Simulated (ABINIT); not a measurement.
# A GW chain in ABINIT: TlCl (Pm-3m), part 2 of 3

How does a plane-wave GW calculation on TlCl (Pm-3m) run from the first input to the gap?

ABINIT 10.8.3; PBE and many-body steps on it, plane waves. Known limits of the many-body steps: not at the basis limit; no spin-orbit coupling; coarse k mesh.

So far. Step 2 (Ground state): The gap is direct, at (0.500, 0.000, 0.000).

The database entry behind the starting cell differs from later determinations by our own check (0.1 to 0.3 % short, probably kX units), so it need not match the best structure at ambient conditions.

### Step 3. Bands along the symmetry lines

Level of this step: DFT, PBE, plane waves, norm-conserving pseudopotentials (ABINIT).

Levels along a band path, at the cheap level, show where the edges lie and whether the meshes to come will hold them.

File run.abi:

```
acell 3*1.0 Angstrom
rprim 
  3.834000000000 0.000000000000 0.000000000000
  0.000000000000 3.834000000000 0.000000000000
  0.000000000000 0.000000000000 3.834000000000
ntypat 2
znucl 81 17
natom 2
typat 1 2
xred 
  0.000000000000 0.000000000000 0.000000000000
  0.500000000000 0.500000000000 0.500000000000
pp_dirpath "pseudos"
pseudos "Tl.upf, Cl.upf"
ecut 34
iscf -2
irdden 1
kptopt 0
nkpt 50
kpt 
  0.00000000 0.00000000 0.00000000
  0.00000000 0.06250000 0.00000000
  0.00000000 0.12500000 0.00000000
  0.00000000 0.18750000 0.00000000
  0.00000000 0.25000000 0.00000000
  0.00000000 0.31250000 0.00000000
  0.00000000 0.37500000 0.00000000
  0.00000000 0.43750000 0.00000000
  0.00000000 0.50000000 0.00000000
  0.06250000 0.50000000 0.00000000
  0.12500000 0.50000000 0.00000000
  0.18750000 0.50000000 0.00000000
  0.25000000 0.50000000 0.00000000
  0.31250000 0.50000000 0.00000000
  0.37500000 0.50000000 0.00000000
  0.43750000 0.50000000 0.00000000
  0.50000000 0.50000000 0.00000000
  0.43750000 0.43750000 0.00000000
  0.37500000 0.37500000 0.00000000
  0.31250000 0.31250000 0.00000000
  0.25000000 0.25000000 0.00000000
  0.18750000 0.18750000 0.00000000
  0.12500000 0.12500000 0.00000000
  0.06250000 0.06250000 0.00000000
  0.00000000 0.00000000 0.00000000
  0.06250000 0.06250000 0.06250000
  0.12500000 0.12500000 0.12500000
  0.18750000 0.18750000 0.18750000
  0.25000000 0.25000000 0.25000000
  0.31250000 0.31250000 0.31250000
  0.37500000 0.37500000 0.37500000
  0.43750000 0.43750000 0.43750000
  0.50000000 0.50000000 0.50000000
  0.43750000 0.50000000 0.43750000
  0.37500000 0.50000000 0.37500000
  0.31250000 0.50000000 0.31250000
  0.25000000 0.50000000 0.25000000
  0.18750000 0.50000000 0.18750000
  0.12500000 0.50000000 0.12500000
  0.06250000 0.50000000 0.06250000
  0.00000000 0.50000000 0.00000000
  0.50000000 0.50000000 0.50000000
  0.50000000 0.50000000 0.43750000
  0.50000000 0.50000000 0.37500000
  0.50000000 0.50000000 0.31250000
  0.50000000 0.50000000 0.25000000
  0.50000000 0.50000000 0.18750000
  0.50000000 0.50000000 0.12500000
  0.50000000 0.50000000 0.06250000
  0.50000000 0.50000000 0.00000000
istwfk *1
nband 21
nbdbuf 2
tolwfr 1e-08
nstep 40
prtwf 0
prtvol 0
indata_prefix "in"
outdata_prefix "out"
tmpdata_prefix "tmp"
```

The run is started by

```bash
$ OMP_NUM_THREADS=1 mpirun -n 4 abinit run.abi > log
```

Numbers of over 12 decimals in the logs are rounded to 6 here.

The log of the run:

```text
.Version 10.8.3 of ABINIT. v10.8.2 released Aug 2026.

 Symmetries : space group Pm -3 m (#221); Bravais cP (primitive cubic)
[... echo of the input left out ...]
== DATASET  1 ==================================================================
-   mpi_nproc: 4, omp_nthreads: 1 (-1 if OMP is not activated)

--- !DatasetInfo
iteration_state: {dtset: 1, }
dimensions: {natom: 2, nkpt: 50, mband: 21, nsppol: 1, nspinor: 1, nspden: 1, mpw: 3695, }
cutoff_energies: {ecut:  34.0, pawecutdg:  -1.0, }
electrons: {nelect:   2.80000000E+01, charge:   0.00000000E+00, occopt:   1.00000000E+00, tsmear:   1.00000000E-02, }

 Real(R)+Recip(G) space primitive vectors, cartesian coordinates (Bohr,Bohr^-1):
 R(1)=  7.2452100  0.0000000  0.0000000  G(1)=  0.1380222  0.0000000  0.0000000
 R(2)=  0.0000000  7.2452100  0.0000000  G(2)=  0.0000000  0.1380222  0.0000000
 R(3)=  0.0000000  0.0000000  7.2452100  G(3)=  0.0000000  0.0000000  0.1380222
 Unit cell volume ucvol=  3.8032330E+02 bohr^3
 Angles (23,13,12)=  9.00000000E+01  9.00000000E+01  9.00000000E+01 degrees

 getcut: wavevector=  0.0000  0.0000  0.0000  ngfft=  40  40  40
         ecut(hartree)=     34.000   => boxcut(ratio)=   2.10332

--- Pseudopotential description ------------------------------------------------
- Tl Generated using ONCVPSP code by D. R. Hamann
- 81.00000  21.00000  220201                  znucl, zion, pspdat
12 -101130 3 -1 2026                          pspcod,pspxc,lmax,lloc,mmax
     nproj     2     2     2     1
  pspatm : epsatm=   25.91746799
         --- l  ekb(1:nproj) -->
             0   15.652818    1.765788
             1    7.550351    1.235040
             2    3.870454    0.539641
             3    7.670230
 pspatm: atomic psp has been read  and splines computed

- Cl Generated using ONCVPSP code by D. R. Hamann
- 17.00000   7.00000  171031                  znucl, zion, pspdat
12 -101130 2 -1 1028                          pspcod,pspxc,lmax,lloc,mmax
     nproj     2     2     2     0
  pspatm : epsatm=    9.12776517
         --- l  ekb(1:nproj) -->
[...]
pspatm: atomic psp has been read  and splines computed

--------------------------------------------------------------------------------

================================================================================
 prteigrs : about to open file out_EIG
 Non-SCF case, kpt    1 (  0.00000  0.00000  0.00000), residuals and eigenvalues=
  6.56E-09  2.23E-09  2.80E-09  9.57E-09  3.61E-09  3.44E-09  7.49E-09  2.98E-09
  4.32E-09  5.34E-09  2.54E-09  1.89E-09  2.45E-09  3.65E-09  2.62E-09  7.58E-09
  2.27E-09  6.99E-09  7.53E-09  2.70E-05  8.19E-08
 -4.4509E+00 -2.4338E+00 -2.4338E+00 -2.4338E+00 -3.5479E-01 -2.1379E-01
 -2.1379E-01 -2.0482E-01 -2.0482E-01 -2.0482E-01 -1.5821E-02  9.5562E-02
  9.5562E-02  9.5562E-02  4.3826E-01  4.3826E-01  4.3905E-01  4.3905E-01
[...]
Non-SCF case, kpt    3 (  0.00000  0.12500  0.00000), residuals and eigenvalues=
[...]
5.82E-09  6.99E-09  4.71E-09  1.63E-04  7.56E-05
[...]
Non-SCF case, kpt   49 (  0.50000  0.50000  0.06250), residuals and eigenvalues=
[...]
Non-SCF case, kpt   50 (  0.50000  0.50000  0.00000), residuals and eigenvalues=
[...]
-2.0697E-01 -2.0697E-01 -2.0569E-01 -2.0238E-01  2.8099E-02  4.1896E-02
  4.1896E-02  1.1301E-01  3.3131E-01  3.3131E-01  4.6042E-01  4.6295E-01
[...]
--- !ResultsGS
iteration_state: {dtset: 1, }
comment   : Summary of ground state results
lattice_vectors:
- [  7.2452100,   0.0000000,   0.0000000, ]
- [  0.0000000,   7.2452100,   0.0000000, ]
- [  0.0000000,   0.0000000,   7.2452100, ]
lattice_lengths: [   7.24521,    7.24521,    7.24521, ]
lattice_angles: [ 90.000,  90.000,  90.000, ] # degrees, (23, 13, 12)
lattice_volume:   3.8032330E+02
convergence: {deltae:  0.000E+00, res2:  0.000E+00, residm:  9.966E-09, diffor:  0.000E+00, }
etotal    :  -2.07527405E+02
entropy   :   0.00000000E+00
fermie    :   1.51674752E-01
cartesian_stress_tensor: null
pressure_GPa: null
xred      :
- [  0.0000E+00,   0.0000E+00,   0.0000E+00, Tl]
- [  5.0000E-01,   5.0000E-01,   5.0000E-01, Cl]
cartesian_forces: null
force_length_stats: {min: null, max: null, mean: null, }

 Integrated electronic density in atomic spheres:
 ------------------------------------------------
 Atom  Sphere_radius  Integrated_density
[...]
================================================================================

 ----iterations are completed or convergence reached----

 Mean square residual over all n,k,spin=   49.840E-10; max=  99.655E-10
 reduced coordinates (array xred) for    2 atoms
       0.000000000000      0.000000000000      0.000000000000
       0.500000000000      0.500000000000      0.500000000000

 cartesian coordinates (angstrom) at end:
    1      0.000000     0.000000     0.000000
    2      1.917000     1.917000     1.917000
 length scales=  1.889726125908  1.889726125908  1.889726125908 bohr
              =  1.000000000000  1.000000000000  1.000000000000 angstroms
 prteigrs : about to open file out_EIG
 Eigenvalues (hartree) for nkpt=  50  k points:
 kpt#   1, nband= 21, wtk=  1.00000, kpt=  0.0000  0.0000  0.0000 (reduced coord)
[...]
kpt#   2, nband= 21, wtk=  1.00000, kpt=  0.0000  0.0625  0.0000 (reduced coord)
[...]
kpt#   3, nband= 21, wtk=  1.00000, kpt=  0.0000  0.1250  0.0000 (reduced coord)
[...]
kpt#  49, nband= 21, wtk=  1.00000, kpt=  0.5000  0.5000  0.0625 (reduced coord)
[...]
0.44385    0.46496    0.56982    0.56982    0.59561
 kpt#  50, nband= 21, wtk=  1.00000, kpt=  0.5000  0.5000  0.0000 (reduced coord)
  -4.45086   -2.43379   -2.43379   -2.43377   -0.34165   -0.21025   -0.20697   -0.20697
  -0.20569   -0.20238    0.02810    0.04190    0.04190    0.11301    0.33131    0.33131
   0.46042    0.46295    0.56725    0.56725    0.57450

== END DATASET(S) ==============================================================
================================================================================

 -outvars: echo values of variables after computation  --------
            nband          21
             nkpt          50
          spgroup         221
 [... the other variables as echoed above ...]

 Calculation completed.
```

The job ended after 17 s (4 MPI ranks of Arm Neoverse V1, shared host; peak memory 0.3 GiB; 68 s of CPU time).

This step gave:

```
gap                        : 2.082 eV
k of the valence top       : 0, 0.5, 0
k of the conduction bottom : 0, 0.5, 0
least direct gap           : 2.082 eV
```

The gap is 2.082 eV, as in the run before at this level.

The electronic bands at the labelled points (eV, zero at the top of the highest filled band):

```csv
point,band 11,band 12,band 13,band 14,band 15,band 16,band 17,band 18
Γ,-4.56,-1.53,-1.53,-1.53,7.80,7.80,7.82,7.82
halfway,-5.02,-1.32,-1.32,-1.02,4.44,7.18,7.18,8.16
X,-5.44,-1.10,-1.10,0.00,2.08,6.56,6.56,8.73
halfway,-4.87,-2.21,-1.07,-1.01,3.49,5.45,7.27,9.26
M,-3.36,-2.99,-2.99,-1.05,4.89,4.89,8.40,8.47
halfway,-4.88,-2.29,-1.20,-0.48,4.12,5.60,7.27,9.32
Γ,-4.56,-1.53,-1.53,-1.53,7.80,7.80,7.82,7.82
halfway,-4.60,-1.97,-1.97,-0.62,4.83,4.83,5.36,10.57
R,-2.16,-2.02,-2.02,-2.02,2.54,2.54,2.54,12.84
halfway,-4.30,-2.19,-1.60,-1.27,3.73,4.04,6.31,10.48
X,-5.44,-1.10,-1.10,0.00,2.08,6.56,6.56,8.73
jump to R,-2.16,-2.02,-2.02,-2.02,2.54,2.54,2.54,12.84
halfway,-2.89,-2.56,-2.56,-1.58,3.67,3.67,4.82,10.16
M,-3.36,-2.99,-2.99,-1.05,4.89,4.89,8.40,8.47
```

The electronic bands as a text plot (rows in eV, shown from -8.0 to 7.8 only):

```
    7.5 |++++       +     +++++++++
    6.8 |+   +++++++            ++ ++                +++++     +
    6.2 | +      ++           ++     +              +   +     +
    5.5 |  +       ++      +++        +++++           ++
    4.9 |            ++++++   +         ++        ++ +       +  +
    4.2 |   +        +    ++++            +++    +  +       + ++
    3.5 |    +      +                      ++     ++++      ++
    2.9 |     +    +                         +  ++    ++  ++
    2.2 |      ++++                           ++        ++
    1.6 |
    0.9 |
    0.2 |       **                                       *
   -0.4 |    ***  **        ***      *****            ***
   -1.1 | ************************ **     *         ******    ***
   -1.7 |**       ** *    *   **************************  ****
   -2.4 |           * * ** ***               ********     ****
   -3.1 |            ******                **    *           ****
   -3.7 |             * **                        **
   -4.4 |**          *    *     *****   ***         *
   -5.0 |  ****   ***      *****     ***             ***
   -5.7 |      ***                                      **
   -6.4 |
   -7.0 |
   -7.7 |
         Γ      X      M          Γ            R        X|R     M
```

### Step 4. Empty states on the mesh, 4×4×4 mesh, 60 bands

The sums over transitions need many empty states on a uniform mesh; this step solves for them.

File run.abi:

```
acell 3*1.0 Angstrom
rprim 
  3.834000000000 0.000000000000 0.000000000000
  0.000000000000 3.834000000000 0.000000000000
  0.000000000000 0.000000000000 3.834000000000
ntypat 2
znucl 81 17
natom 2
typat 1 2
xred 
  0.000000000000 0.000000000000 0.000000000000
  0.500000000000 0.500000000000 0.500000000000
pp_dirpath "pseudos"
pseudos "Tl.upf, Cl.upf"
ecut 34
ngkpt 4 4 4
nshiftk 1
shiftk 0 0 0
kptopt 1
chksymbreak 0
iscf -2
irdden 1
istwfk *1
nband 60
nbdbuf 4
tolwfr 1e-09
nstep 60
prtvol 0
indata_prefix "in"
outdata_prefix "out"
tmpdata_prefix "tmp"
```

The log of the run:

```text
.Version 10.8.3 of ABINIT. v10.8.2 released Aug 2026.

 Symmetries : space group Pm -3 m (#221); Bravais cP (primitive cubic)
[... echo of the input left out ...]
== DATASET  1 ==================================================================
-   mpi_nproc: 4, omp_nthreads: 1 (-1 if OMP is not activated)

--- !DatasetInfo
iteration_state: {dtset: 1, }
dimensions: {natom: 2, nkpt: 10, mband: 60, nsppol: 1, nspinor: 1, nspden: 1, mpw: 3695, }
cutoff_energies: {ecut:  34.0, pawecutdg:  -1.0, }
electrons: {nelect:   2.80000000E+01, charge:   0.00000000E+00, occopt:   1.00000000E+00, tsmear:   1.00000000E-02, }

 Real(R)+Recip(G) space primitive vectors, cartesian coordinates (Bohr,Bohr^-1):
 R(1)=  7.2452100  0.0000000  0.0000000  G(1)=  0.1380222  0.0000000  0.0000000
 R(2)=  0.0000000  7.2452100  0.0000000  G(2)=  0.0000000  0.1380222  0.0000000
 R(3)=  0.0000000  0.0000000  7.2452100  G(3)=  0.0000000  0.0000000  0.1380222
 Unit cell volume ucvol=  3.8032330E+02 bohr^3
 Angles (23,13,12)=  9.00000000E+01  9.00000000E+01  9.00000000E+01 degrees

 getcut: wavevector=  0.0000  0.0000  0.0000  ngfft=  40  40  40
         ecut(hartree)=     34.000   => boxcut(ratio)=   2.10332

--- Pseudopotential description ------------------------------------------------
- Tl Generated using ONCVPSP code by D. R. Hamann
- 81.00000  21.00000  220201                  znucl, zion, pspdat
12 -101130 3 -1 2026                          pspcod,pspxc,lmax,lloc,mmax
     nproj     2     2     2     1
  pspatm : epsatm=   25.91746799
         --- l  ekb(1:nproj) -->
             0   15.652818    1.765788
             1    7.550351    1.235040
             2    3.870454    0.539641
             3    7.670230
 pspatm: atomic psp has been read  and splines computed

- Cl Generated using ONCVPSP code by D. R. Hamann
- 17.00000   7.00000  171031                  znucl, zion, pspdat
12 -101130 2 -1 1028                          pspcod,pspxc,lmax,lloc,mmax
     nproj     2     2     2     0
  pspatm : epsatm=    9.12776517
         --- l  ekb(1:nproj) -->
[...]
pspatm: atomic psp has been read  and splines computed

--------------------------------------------------------------------------------

================================================================================
 prteigrs : about to open file out_EIG
 Non-SCF case, kpt    1 (  0.00000  0.00000  0.00000), residuals and eigenvalues=
  9.73E-10  1.92E-10  6.17E-10  7.63E-10  7.69E-10  1.71E-10  7.35E-10  9.13E-11
  3.31E-10  4.31E-10  2.44E-10  1.70E-10  2.98E-10  4.00E-10  1.77E-10  6.94E-10
  9.26E-11  1.51E-10  7.70E-10  4.48E-10  8.82E-11  2.30E-10  5.87E-10  9.54E-11
[...]
4.93E-10  1.07E-09  6.10E-07  2.27E-05
 -4.4509E+00 -2.4338E+00 -2.4338E+00 -2.4338E+00 -3.5479E-01 -2.1379E-01
 -2.1379E-01 -2.0482E-01 -2.0482E-01 -2.0482E-01 -1.5821E-02  9.5562E-02
  9.5562E-02  9.5562E-02  4.3826E-01  4.3826E-01  4.3905E-01  4.3905E-01
[...]
1.4985E+00  1.4985E+00  1.5441E+00  1.7076E+00  1.7425E+00  1.7425E+00
  1.7564E+00  1.7564E+00  1.7564E+00  1.8259E+00  1.8259E+00  1.8259E+00
 prteigrs : prtvol=0 or 1, do not print more k-points.

--- !ResultsGS
iteration_state: {dtset: 1, }
comment   : Summary of ground state results
lattice_vectors:
- [  7.2452100,   0.0000000,   0.0000000, ]
- [  0.0000000,   7.2452100,   0.0000000, ]
- [  0.0000000,   0.0000000,   7.2452100, ]
lattice_lengths: [   7.24521,    7.24521,    7.24521, ]
lattice_angles: [ 90.000,  90.000,  90.000, ] # degrees, (23, 13, 12)
lattice_volume:   3.8032330E+02
convergence: {deltae:  0.000E+00, res2:  0.000E+00, residm:  9.989E-10, diffor:  0.000E+00, }
etotal    :  -2.07527405E+02
entropy   :   0.00000000E+00
fermie    :   1.51674752E-01
cartesian_stress_tensor: null
pressure_GPa: null
xred      :
- [  0.0000E+00,   0.0000E+00,   0.0000E+00, Tl]
- [  5.0000E-01,   5.0000E-01,   5.0000E-01, Cl]
cartesian_forces: null
force_length_stats: {min: null, max: null, mean: null, }

 Integrated electronic density in atomic spheres:
 ------------------------------------------------
 Atom  Sphere_radius  Integrated_density
[...]
================================================================================

 ----iterations are completed or convergence reached----

 Mean square residual over all n,k,spin=   44.477E-11; max=  99.889E-11
 reduced coordinates (array xred) for    2 atoms
       0.000000000000      0.000000000000      0.000000000000
       0.500000000000      0.500000000000      0.500000000000

 cartesian coordinates (angstrom) at end:
    1      0.000000     0.000000     0.000000
    2      1.917000     1.917000     1.917000
 length scales=  1.889726125908  1.889726125908  1.889726125908 bohr
              =  1.000000000000  1.000000000000  1.000000000000 angstroms
 prteigrs : about to open file out_EIG
 Eigenvalues (hartree) for nkpt=  10  k points:
 kpt#   1, nband= 60, wtk=  0.01563, kpt=  0.0000  0.0000  0.0000 (reduced coord)
[...]
1.37374    1.43322    1.43322    1.43322    1.47366    1.47366    1.47366    1.49852
   1.49852    1.49852    1.54415    1.70757    1.74247    1.74247    1.75639    1.75639
   1.75639    1.82588    1.82588    1.82590
 prteigrs : prtvol=0 or 1, do not print more k-points.

== END DATASET(S) ==============================================================
================================================================================

 -outvars: echo values of variables after computation  --------
            nband          60
             nkpt          10
          spgroup         221
 [... the other variables as echoed above ...]

 Calculation completed.
```

It took 19 s on 4 MPI ranks; peak memory 0.28 GiB.

Numbers from this step:

```
gap                                                           : 2.082 eV
k of the valence top                                          : 0.5, 0, 0
k of the conduction bottom                                    : 0.5, 0, 0
least direct gap                                              : 2.082 eV
k points computed                                             : 10
lowest point of the top converged band, above the valence top : 40.77 eV
```

On this mesh the gap is 2.082 eV.

### Step 5. Screening, 4×4×4 mesh, 56 bands, screening to 108.8 eV

The RPA dielectric matrix is built and inverted for each q.

This step: RPA screening on PBE, plane waves, norm-conserving pseudopotentials.

Edit run.abi of step 4 so:

```diff
@@ -20,10 +20,11 @@
 chksymbreak 0
-iscf -2
-irdden 1
 istwfk *1
-nband 60
-nbdbuf 4
-tolwfr 1e-09
-nstep 60
-prtvol 0
+occopt 1
+irdwfk 1
+optdriver 3
+nband 56
+ecuteps 4
+inclvkb 2
+awtr 1
+symchi 1
 indata_prefix "in"
```

The log of the run:

```text
.Version 10.8.3 of ABINIT. v10.8.2 released Aug 2026.

 Symmetries : space group Pm -3 m (#221); Bravais cP (primitive cubic)
[... echo of the input left out ...]
== DATASET  1 ==================================================================
-   mpi_nproc: 4, omp_nthreads: 1 (-1 if OMP is not activated)

--- !DatasetInfo
iteration_state: {dtset: 1, }
dimensions: {natom: 2, nkpt: 10, mband: 56, nsppol: 1, nspinor: 1, nspden: 1, mpw: 3695, }
cutoff_energies: {ecut:  34.0, pawecutdg:  -1.0, }
electrons: {nelect:   2.80000000E+01, charge:   0.00000000E+00, occopt:   1.00000000E+00, tsmear:   1.00000000E-02, }

 SCREENING: Calculation of the susceptibility and dielectric matrices

 Based on a program developped by R.W. Godby, V. Olevano, G. Onida, and L. Reining.
 Incorporated in ABINIT by V. Olevano, G.-M. Rignanese, and M. Torrent.
.Using double precision arithmetic ; gwpc =  8

[... cell and pseudopotentials left out ...]
--------------------------------------------------------------------------------

 ==== K-mesh for the wavefunctions ====
 Number of points in the irreducible wedge :    10
[... list of points left out ...]
 Together with 48 symmetry operations and time-reversal symmetry
 yields    64 points in the full Brillouin Zone.

 ==== Q-mesh for the screening function ====
 Number of points in the irreducible wedge :    10
[... list of points left out ...]
 Together with 48 symmetry operations and time-reversal symmetry
 yields    64 points in the full Brillouin Zone.

 setmesh: FFT mesh size selected  =    25x   25x   25
          total number of points  =        15625

 vcoul_init : cutoff-mode = AUXILIARY_FUNCTION
 q-points for optical limit:   1
     1)      0.000010    0.000020    0.000030

- screening: taking advantage of time-reversal symmetry
- Maximum band index for partially occupied states nbvw = 14
- Remaining bands to be divided among processors   nbcw = 42
- Number of bands treated by each node ~10

 Number of electrons calculated from density =   28.0000; Expected =   28.0000
 average of density, n =  0.073622
 r_s =    1.4801
 omega_plasma =   26.1733 [eV]

 calculating chi0 at frequencies [eV] :
  1    0.000000E+00    0.000000E+00
  2    0.000000E+00    2.617328E+01

--------------------------------------------------------------------------------
  q-point number  1        q = ( 0.000000, 0.000000, 0.000000) [r.l.u.]
--------------------------------------------------------------------------------
[... chi0 elements left out ...]
 For q-point:  0.000010 0.000020 0.000030
  dielectric constant =   5.5053
  dielectric constant without local fields =   6.4279

  Average fulfillment of the sum rule on Im[epsilon] for q-point    1 :     47.29  [%]
[... wings left out ...]
  q-point number  2        q = ( 0.250000, 0.000000, 0.000000) [r.l.u.]
--------------------------------------------------------------------------------
[... chi0 elements left out ...]
  Average fulfillment of the sum rule on Im[epsilon] for q-point    2 :     66.53  [%]

 [... 8 further q-points ...]
```

Wall time 15 s (4 MPI ranks); peak memory 0.65 GiB.

This step gave:

```yaml
eps_infinity_with_local_fields_on_this_mesh_along_the_program_s_q_direction: 5.505
the_same_without_local_fields: 6.428
plasma_frequency: 26.17 eV
plane_waves_in_the_screening_matrix: 147
```

Local fields lower ε∞ by 14 %. On a Γ-centred mesh this coarse the value itself is usually too large, while a short band sum pulls it down.

[end of part 2 of 3]

[Paths, hosts, dates, memory and timing lines, banners, echoed tables and standing remarks are left out of the program output.]

[Logs are printed without paths, hosts, clocks, repeated set-up lines and the standing remarks that a program may print on its own settings, such as how far it seeks lower states.]

[Runs of the session that timed out or met a known fault of the program may be left out.]

[Hosts, paths, dates, database ids (printed as entryN), source tags and the programs' standing remarks are cut or masked in the printed files.]

[G0W0 gaps are taken among the corrected bands and points alone; a level outside them can change the order at an edge.]

[Where the unnamed code stands beside ABINIT at settings called matched, ABINIT's density can come from a denser mesh and the files from another edition; pairs whose starting gaps differed by over 0.03 eV were left out, so agreement reads better than it is.]
